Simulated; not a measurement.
## Collinear magnetic orders of MnS (Browneite) in F-43m, not its usual structure

A self-consistent run ends on one state, which hangs on the start. Several orders of MnS (Browneite) in F-43m, not its usual structure are therefore started and their energies compared.

Main program and level: unnamed code; PBE with U = 4 eV on Mn d; plane-wave spin-polarised DFT, collinear, default PAW files, self-consistent single point.

### 1. Set-up

It takes space group F-43m (No. 216, cubic). The conventional cell has a = 5.600 Å, b = 5.600 Å, c = 5.600 Å, α = 90.00°, β = 90.00°, γ = 90.00°. Nearest to Mn lie 4 S at 2.42 Å. Nearest to S lie 4 Mn at 2.42 Å. Farther neighbours and most contacts between anions are not listed.

### 2. Order 1, typed as ferro +

The first start has every moment pointing the same way.

The input, input.yaml:

```yaml
crystal:
  lattice:
    - [0.0, 2.8, 2.8]
    - [2.8, 0.0, 2.8]
    - [2.8, 2.8, 0.0]
  atoms:
    - { symbol: Mn, position: [0.0, 0.0, 0.0], spin: 4.5 }
    - { symbol: S, position: [0.25, 0.25, 0.25] }
magnetization:
  spin_polarized: true
kpoints:
  mp_grid: { grid: [10, 10, 10] }
hamiltonian:
  xc: pbe
  hubbard: { sites: [{ species: Mn, l: d, u_eff: 4.0 }] }
scf:
  occupations: { method: fermi_dirac, width: 0.02 }
checkpoint:
  write: ground.run
  compress: false
  write_wavefunctions: false
  write_every: 100000
```

On the command line:

```bash
$ dft run input.yaml --threads 2 --pin off --max-ram 5120MiB --backend cpu --events-out ev --progress --plain --runs-dir out
```

Numbers of over 12 decimals in the logs are rounded to 6 here.

What it wrote:

```text
Mn: projections on atomic orbitals take those of the free atom [Ne] 3s2 3p6 3d5 4s2, of charge +0.00 (hamiltonian.pseudopotentials.projection_atoms); the dataset's partial waves leave at most 9.0e-7 of an orbital's norm unspanned inside its sphere
S: projections on atomic orbitals take those of the free atom [Ne] 3s2 3p4, of charge +0.00 (hamiltonian.pseudopotentials.projection_atoms); the dataset's partial waves leave at most 1.6e-7 of an orbital's norm unspanned inside its sphere
Engine: dft, aarch64-unknown-linux-gnu
Pseudopotentials: kind: paw
Pseudopotential: Mn, paw, valence charge 15, recommended cutoff 420 eV (normal), Mn.paw
Pseudopotential: S, paw, valence charge 6, recommended cutoff 420 eV (normal), S.paw
Functional definition: PBE
  parameter kappa = 0.804
  parameter beta = 0.066725
  exchange = pbe_x(kappa = kappa, mu = beta*pi^2/3)
  correlation = pbe_c(beta = beta)
Crystal: 2 atoms, lattice volume = 43.904 Å³
Basis set: ecut = 420 eV, 869 PW (Γ)
Bands: 17, of which v1, the nominal top of the filled ones, is band 11 counted from 1 (10 counted from 0)
Symmetry: 24 space group operations
Space group: F-43m (ITA 216), of the structure as read, at distance tolerance 3.5e-5 Å
Magnetic group: BNS 216.74 (UNI 1576), of the structure as read, at distance tolerance 3.5e-5 Å
k-points: 47 of 1000 (time reversal used)
Non-local potential: Mn, projectors of the file, l = 0: 3, l = 1: 2, l = 2: 3, l = 3: 1
Non-local potential: S, projectors of the file, l = 0: 2, l = 1: 2, l = 2: 2
PAW form: soft (Blöchl's): semilocal exchange-correlation on the pseudo side does not see the compensation charge
PAW one-centre angular grid: Mn, 590 points (default); XC on 64 Gauss nodes
PAW one-centre angular grid: S, 110 points (default); XC on 64 Gauss nodes
Initial density: superposition of atomic densities (chi_scale 0.1, normalization cell, long waves kept (reshape's long-wave potential 0.00 eV rms))
Starting moments: Σ|m| = 4.5 μB on 1 of 2 sites
Initial wavefunctions: pseudopotential atomic-orbital guess
Functional: x = pbe(κ = 0.804, μ = 0.219515), c = pbe(β = 0.066725)
SCF iter   1: F=—  HF=-4801.240452 eV  |F-HF|=—  |Δ(HF+E_count)|=         —  Δρ=5.52e-2 (↑5.52e-2 ↓2.66e-2)  dr2=2.10e0  dr2_m=2.05e-1  M=5.000 μB ∫|m|=5.000 μB  β_m=1.00  ethr=3.10e-3  ⟨swp⟩=4.9  Hψ=7751  notcnv=0
preconditioner: auto → none  [insulator: Δε(μ)=0.875 eV  Ē_g=10.501 eV  σ=0.020 eV  W_gap=1.00  n_scr=14 (ndim 8)  ℏωp=20.2 eV  f_vac=0.000  D(μ)=0.00/eV (n_scr^D=0)  ε∞_Penn≈4.7]
SCF iter   2: F=—  HF=-4800.952800 eV  |F-HF|=—  |Δ(HF+E_count)|=   2.88e-1  Δρ=1.09e-2 (↑9.82e-3 ↓1.09e-2)  dr2=1.83e-1  dr2_m=7.82e-3  M=5.000 μB ∫|m|=5.000 μB  β_m=1.00  ethr=3.10e-3  ⟨swp⟩=3.0  Hψ=3879  notcnv=0  defer=148
SCF iter   3: F=—  HF=-4801.056103 eV  |F-HF|=—  |Δ(HF+E_count)|=   1.03e-1  Δρ=5.97e-3 (↑5.97e-3 ↓5.51e-3)  dr2=4.76e-2  dr2_m=7.30e-4  M=5.000 μB ∫|m|=5.000 μB  β_m=1.00  ethr=8.69e-4  ⟨swp⟩=2.5  Hψ=2476  notcnv=0  defer=148
SCF iter   4: F=—  HF=-4801.110670 eV  |F-HF|=—  |Δ(HF+E_count)|=   5.46e-2  Δρ=2.57e-3 (↑2.57e-3 ↓2.04e-3)  dr2=5.36e-3  dr2_m=1.25e-4  M=5.000 μB ∫|m|=5.000 μB  β_m=0.30  ethr=2.27e-4  ⟨swp⟩=2.3  Hψ=2336  notcnv=0  defer=148
Mixer restart at iter 4: flushing history
spin-set hold released at iteration 4 (site moments contracting): the magnetisation degrees of freedom join the quasi-Newton model from the next iteration; the mixer history was flushed
SCF iter   5: F=—  HF=-4801.135454 eV  |F-HF|=—  |Δ(HF+E_count)|=   2.48e-2  Δρ=1.71e-3 (↑1.71e-3 ↓1.35e-3)  dr2=2.24e-3  dr2_m=7.64e-5  M=5.000 μB ∫|m|=5.000 μB  β_m=0.64  ethr=2.55e-5  ⟨swp⟩=2.4  Hψ=2138  notcnv=0  defer=148
SCF iter   6: F=—  HF=-4801.160348 eV  |F-HF|=—  |Δ(HF+E_count)|=   2.49e-2  Δρ=5.90e-4 (↑5.90e-4 ↓3.87e-4)  dr2=5.39e-4  dr2_m=6.40e-6  M=5.000 μB ∫|m|=5.000 μB  β_m=0.55  ethr=1.07e-5  ⟨swp⟩=2.0  Hψ=2901  notcnv=0  defer=148
SCF iter   7: F=—  HF=-4801.160190 eV  |F-HF|=—  |Δ(HF+E_count)|=   1.58e-4  Δρ=2.31e-4 (↑2.31e-4 ↓1.42e-4)  dr2=3.68e-5  dr2_m=5.09e-6  M=5.000 μB ∫|m|=5.000 μB  β_m=0.48  ethr=2.57e-6  ⟨swp⟩=2.2  Hψ=2525  notcnv=0  defer=148
SCF iter   8: F=—  HF=-4801.160184 eV  |F-HF|=—  |Δ(HF+E_count)|=   6.23e-6  Δρ=6.34e-5 (↑6.34e-5 ↓5.99e-5)  dr2=1.06e-6  dr2_m=1.18e-6  M=5.000 μB ∫|m|=5.000 μB  β_m=0.66  ethr=1.75e-7  ⟨swp⟩=1.8  Hψ=2153  notcnv=0  defer=148
SCF iter   9: F=—  HF=-4801.160186 eV  |F-HF|=—  |Δ(HF+E_count)|=   1.99e-6  Δρ=2.38e-5 (↑2.38e-5 ↓1.43e-5)  dr2=1.05e-7  dr2_m=1.14e-7  M=5.000 μB ∫|m|=5.000 μB  β_m=0.73  ethr=5.03e-9  ⟨swp⟩=2.2  Hψ=2146  notcnv=0  defer=148
SCF iter  10: F=-4801.160186 eV  HF=-4801.160186 eV  |F-HF|=7.17e-9  |Δ(HF+E_count)|=   1.70e-7  Δρ=3.61e-6 (↑3.52e-6 ↓3.61e-6)  dr2=5.51e-10  dr2_m=4.97e-9  M=5.000 μB ∫|m|=5.000 μB  ethr=4.76e-10  ⟨swp⟩=3.0  Hψ=3180  notcnv=0
SCF 1 converged in 10 iterations: F = -4801.160186 eV  dr2 = 5.51e-10
  greatest PAW one-centre occupation: 1.003 electrons in one spin orbital (limit 2), on the Mn atom at site 0 (counted from 0), in its partial waves of l = 1
SCF converged after 10 iterations
Magnetization: 5.0000 μB (13.0000 up, 8.0000 down)
Absolute magnetization: 5.0000 μB (∫|ρ↑−ρ↓|, with the PAW one-centre terms)
Spin contamination: 0.0135 ħ² per cell (⟨S²⟩ above its minimum at these occupations)
Per-site moments (μB) at R_I (Å): [(4.350748, 1.000259), (0.051362, 1.000259)]
Free energy (F): -4801.160186 eV
Harris-Foulkes:  -4801.160186 eV  (|F-HF|=7.17e-9)
Internal energy: -4801.160186 eV  (E = F + TS)
E sigma→0 (E₀):  -4801.160186 eV
Fermi energy:    7.841620 eV
--- Per-component energies (eV) ---
  E_band       = -368.878897
  E_kinetic    = 404.745545
  E_local      = -2793.159350  (includes V_loc(G=0)·N_el)
  E_nonlocal   = 280.452985
  E_hartree    = 1144.727502
  E_xc         = -208.181560
  E_vxc        = -229.352524  (∫ρ·V_xc dr)
  E_hubbard    = 0.554149  (on-site DFT+U / exact-exchange correction)
  E_vhub       = -9.364712  (the Hubbard potential's part of the band-sum identity)
  E_paw        = -1906.202286  (= ΣΔE_a)
  E_vpaw       = -311.656454  (= ΣTr[D̂ρ^β])
  E_aug_tail   = -0.000008  (compensation charges beyond the density's cutoff)
  E_ewald      = -1724.097164
  E_smearing   = -0.000000  (= −TS)
  E_closure    = 0.000000  (closes the sum)
  Σ components = -4801.160186   (vs F -4801.160186, Δ=0.00e0)
Occupation matrices written to <dir>
```

Elapsed: 6.7 s, on 2 threads of Arm Neoverse N1, shared host; peak memory 0.34 GiB.

Site moment by atom:

```csv
atom,site moment (μB)
Mn1,4.35
S2,0.05
```

The run ends ferromagnetic, with moments up to 4.35 μB.

### 3. Order 2, typed as antiferro q=(0,0,1/2) +−

Wavevectors q are in fractions of the reciprocal vectors of the first cell as typed.

Now an order with opposed moments, at the same cutoff and smearing.

The shells start from the occupation matrices of the lowest run so far, in the hope that the orders share one orbital state.

The cell is doubled to 4 atoms to hold this order.

The input, input.yaml:

```yaml
crystal:
  lattice:
    - [0.0, 2.8, 2.8]
    - [2.8, 0.0, 2.8]
    - [5.6, 5.6, 0.0]
  atoms:
    - { symbol: Mn, position: [0.0, 0.0, 0.0], spin: 4.5 }
    - { symbol: Mn, position: [0.0, 0.0, 0.5], spin: -4.5 }
    - { symbol: S, position: [0.25, 0.25, 0.125] }
    - { symbol: S, position: [0.25, 0.25, 0.625] }
magnetization:
  spin_polarized: true
kpoints:
  mp_grid: { grid: [10, 10, 5] }
hamiltonian:
  xc: pbe
  hubbard:
    occupation_matrices:
      a0_more:
        matrix:
          - [0.9963, 0.0, 0.0, 0.0, 0.0]
          - [0.0, 0.9929, 0.0, 0.0, 0.0]
          - [0.0, 0.0, 0.9929, 0.0, 0.0]
          - [0.0, 0.0, 0.0, 0.9963, 0.0]
          - [0.0, 0.0, 0.0, 0.0, 0.9929]
      a0_less:
        matrix:
          - [0.0239, 0.0, 0.0, 0.0, 0.0]
          - [0.0, 0.0725, 0.0, 0.0, 0.0]
          - [0.0, 0.0, 0.0725, 0.0, 0.0]
          - [0.0, 0.0, 0.0, 0.0239, 0.0]
          - [0.0, 0.0, 0.0, 0.0, 0.0725]
    sites:
      - { site: 0, l: d, u_eff: 4.0, starting_ns: [{ spin: up, occupation_matrix: a0_more }, { spin: down, occupation_matrix: a0_less }] }
      - { site: 1, l: d, u_eff: 4.0, starting_ns: [{ spin: up, occupation_matrix: a0_less }, { spin: down, occupation_matrix: a0_more }] }
scf:
  occupations: { method: fermi_dirac, width: 0.02 }
  lower_state_search: "off"
checkpoint:
  write: ground.run
  compress: false
  write_wavefunctions: false
  write_every: 100000
output:
  write_density: true
  write_potential: true
  elf: true
  volumetric_format: npy
```

What it wrote:

```text
[...]
Crystal: 4 atoms, lattice volume = 87.808 Å³
Basis set: ecut = 420 eV, 1731 PW (Γ)
Bands: 31, of which v1, the nominal top of the filled ones, is band 21 counted from 1 (20 counted from 0)
Symmetry: 6 space group operations
[...]
k-points: 58 of 500 (time reversal used)
[...]
Starting moments: Σ|m| = 9 μB on 2 of 4 sites
Starting magnetic order: antiferromagnet; a translation exchanges its spin sublattices: spin-degenerate at every k-point
[...]
SCF iter   1: F=—  HF=-9602.786270 eV  |F-HF|=—  |Δ(HF+E_count)|=         —  Δρ=4.32e-2 (↑4.32e-2 ↓4.32e-2)  dr2=4.74e0  dr2_m=2.87e-1  M=0.000 μB ∫|m|=9.436 μB  β_m=1.00  ethr=3.10e-3  ⟨swp⟩=5.6  Hψ=7224  notcnv=0
[...]
spin=Collinear: Resta preconditioning applied to the charge; magnetization (m = ρ↑ − ρ↓) channel mixes plain (no charge-response kernel on spin).
SCF iter   2: F=—  HF=-9602.345870 eV  |F-HF|=—  |Δ(HF+E_count)|=   4.40e-1  Δρ=1.66e-2 (↑1.66e-2 ↓1.66e-2)  dr2=9.27e-1  dr2_m=4.16e-2  M=0.000 μB ∫|m|=9.592 μB  β_m=1.00  ethr=3.10e-3  ⟨swp⟩=3.0  Hψ=3984  notcnv=0  defer=228
[...]
SCF iter  14: F=-9602.481037 eV  HF=-9602.481037 eV  |F-HF|=3.28e-8  |Δ(HF+E_count)|=   1.04e-8  Δρ=3.65e-6 (↑3.65e-6 ↓3.65e-6)  dr2=3.07e-8  dr2_m=1.70e-9  M=0.000 μB ∫|m|=9.704 μB  ethr=2.48e-11  ⟨swp⟩=1.1  Hψ=4910  notcnv=0
SCF 1 converged in 14 iterations: F = -9602.481037 eV  dr2 = 3.07e-8
[...]
SCF converged after 14 iterations
an eigenvalue changed by more than its tolerance at an iteration that met the thresholds in force, so the SCF went on 2 times, its first undamped step at iteration 13: the last check found none over its tolerance
Magnetization: 0.0000 μB (21.0000 up, 21.0000 down)
Absolute magnetization: 9.7049 μB (∫|ρ↑−ρ↓|, with the PAW one-centre terms)
[...]
Per-site moments (μB) at R_I (Å): [(4.295485, 1.000259), (-4.295485, 1.000259), (0.022533, 1.000259), (-0.022533, 1.000259)]
Free energy (F): -9602.481037 eV
[...]
Internal energy: -9602.481037 eV  (E = F + TS)
E sigma→0 (E₀):  -9602.481037 eV
Fermi energy:    7.745181 eV
[...]
--- Specified on-site occupations, and those of the state reported ---
  electrons in the specified blocks: 10.4732 specified, 10.5353 found
  site 1 (l=d) ↑: largest change of an orbital's occupation 0.0168; electrons 0.2653 specified, 0.3036 found; spectral distance 0.0200
  site 0 (l=d) ↓: largest change of an orbital's occupation 0.0168; electrons 0.2653 specified, 0.3036 found; spectral distance 0.0200
[...]
--- Band table (eV; the first three rows and the last of 116) ---
  k-point 0 ↑: bands = [... 17 lower, 4.6742, 5.8752, 6.5870, 6.5870, 8.8604, 10.0591, 10.0591, 10.5142, ... 6 higher]
  k-point 1 ↑: bands = [... 17 lower, 4.6655, 5.5899, 6.5846, 6.5846, 9.2215, 10.0720, 10.0720, 10.5140, ... 6 higher]
  k-point 2 ↑: bands = [... 17 lower, 4.6514, 5.1230, 6.5807, 6.5807, 9.8849, 10.0917, 10.0917, 10.4610, ... 6 higher]
  k-point 57 ↓: bands = [... 17 lower, 3.7508, 4.1989, 4.5159, 5.1763, 9.2734, 9.7933, 10.0714, 10.2584, ... 6 higher]
Occupation matrices written to <dir>
```

Wall time 27 s (2 threads); peak memory 0.47 GiB; 50 s of CPU time.

Site moment by atom:

```csv
atom,site moment (μB)
Mn1,4.30
Mn2,-4.30
S3,0.02
S4,-0.02
```

The run ends antiferromagnetic, with moments up to 4.30 μB, 40.2 meV an atom below the first run in free energy.

### 4. Run 3 (antiferro q=(0,1/2,1/2) +−)

The density is converged from the given moments; the state reached depends on that start.

To compare like with like, the orbital state of the lowest run so far is carried over.

The cell is doubled to 4 atoms to hold this order.

This run holds the same structure in another cell (b 3.960 → 7.920 Å, c 7.920 → 6.859 Å, α 60.0 → 30.0°, β 60.0 → 54.7°).

The input, input.yaml:

```yaml
crystal:
  lattice:
    - [0.0, 2.8, 2.8]
    - [5.6, 0.0, 5.6]
    - [5.6, 2.8, 2.8]
  atoms:
    - { symbol: Mn, position: [0.0, 0.0, 0.0], spin: 4.5 }
    - { symbol: Mn, position: [0.0, 0.5, 0.0], spin: -4.5 }
    - { symbol: S, position: [0.25, 0.0, 0.25] }
    - { symbol: S, position: [0.25, 0.5, 0.25] }
magnetization:
  spin_polarized: true
kpoints:
  mp_grid: { grid: [10, 5, 10] }
hamiltonian:
  xc: pbe
  hubbard:
    occupation_matrices:
      a0_more:
        matrix:
          - [0.9958, -0.0001, -0.0001, 0.0, 0.0001]
          - [-0.0001, 0.9908, -0.0007, -0.0001, -0.0007]
          - [-0.0001, -0.0007, 0.9908, 0.0001, -0.0007]
          - [0.0, -0.0001, 0.0001, 0.9958, 0.0]
          - [0.0001, -0.0007, -0.0007, 0.0, 0.9908]
      a0_less:
        matrix:
          - [0.0285, 0.0007, 0.0007, 0.0, -0.0013]
          - [0.0007, 0.0822, 0.0036, 0.0011, 0.0036]
          - [0.0007, 0.0036, 0.0822, -0.0011, 0.0036]
          - [0.0, 0.0011, -0.0011, 0.0285, 0.0]
          - [-0.0013, 0.0036, 0.0036, 0.0, 0.0822]
    sites:
      - { site: 0, l: d, u_eff: 4.0, starting_ns: [{ spin: up, occupation_matrix: a0_more }, { spin: down, occupation_matrix: a0_less }] }
      - { site: 1, l: d, u_eff: 4.0, starting_ns: [{ spin: up, occupation_matrix: a0_less }, { spin: down, occupation_matrix: a0_more }] }
scf:
  occupations: { method: fermi_dirac, width: 0.02 }
  lower_state_search: "off"
checkpoint:
  write: ground.run
  compress: false
  write_wavefunctions: false
  write_every: 100000
```

What it wrote:

```text
[...]
Free energy (F): -9602.529080 eV
[...]
Internal energy: -9602.529080 eV  (E = F + TS)
E sigma→0 (E₀):  -9602.529080 eV
Fermi energy:    7.486842 eV
[...]
--- Specified on-site occupations, and those of the state reported ---
  electrons in the specified blocks: 10.5352 specified, 10.5539 found
[...]
Occupation matrices written to <dir>
[key lines of the parts left out:]
SCF converged after 14 iterations
Magnetization: 0.0000 μB (21.0000 up, 21.0000 down)
```

Elapsed: 97 s, on 2 threads; peak memory 1.1 GiB; 3 min of CPU time.

Site moment by atom:

```csv
atom,site moment (μB)
Mn1,4.28
Mn2,-4.28
S3,0.00
S4,0.00
```

The run ends antiferromagnetic, with moments up to 4.28 μB, 52.2 meV an atom below the first run in free energy.

(Continued in part 2 of 2.)

[Logs and program files are shortened in this print: banners, set-up blocks, solver, clock and traceback lines can be left out without a mark of their own.]

[Logs are printed without paths, hosts, clocks, repeated set-up lines and the standing remarks that a program may print on its own settings, such as how far it seeks lower states.]

[Hosts, paths, dates, database ids (printed as entryN), source tags and the programs' standing remarks are cut or masked in the printed files.]

[Where a cell is said to come from a database of computed structures, the database is the Materials Project.]
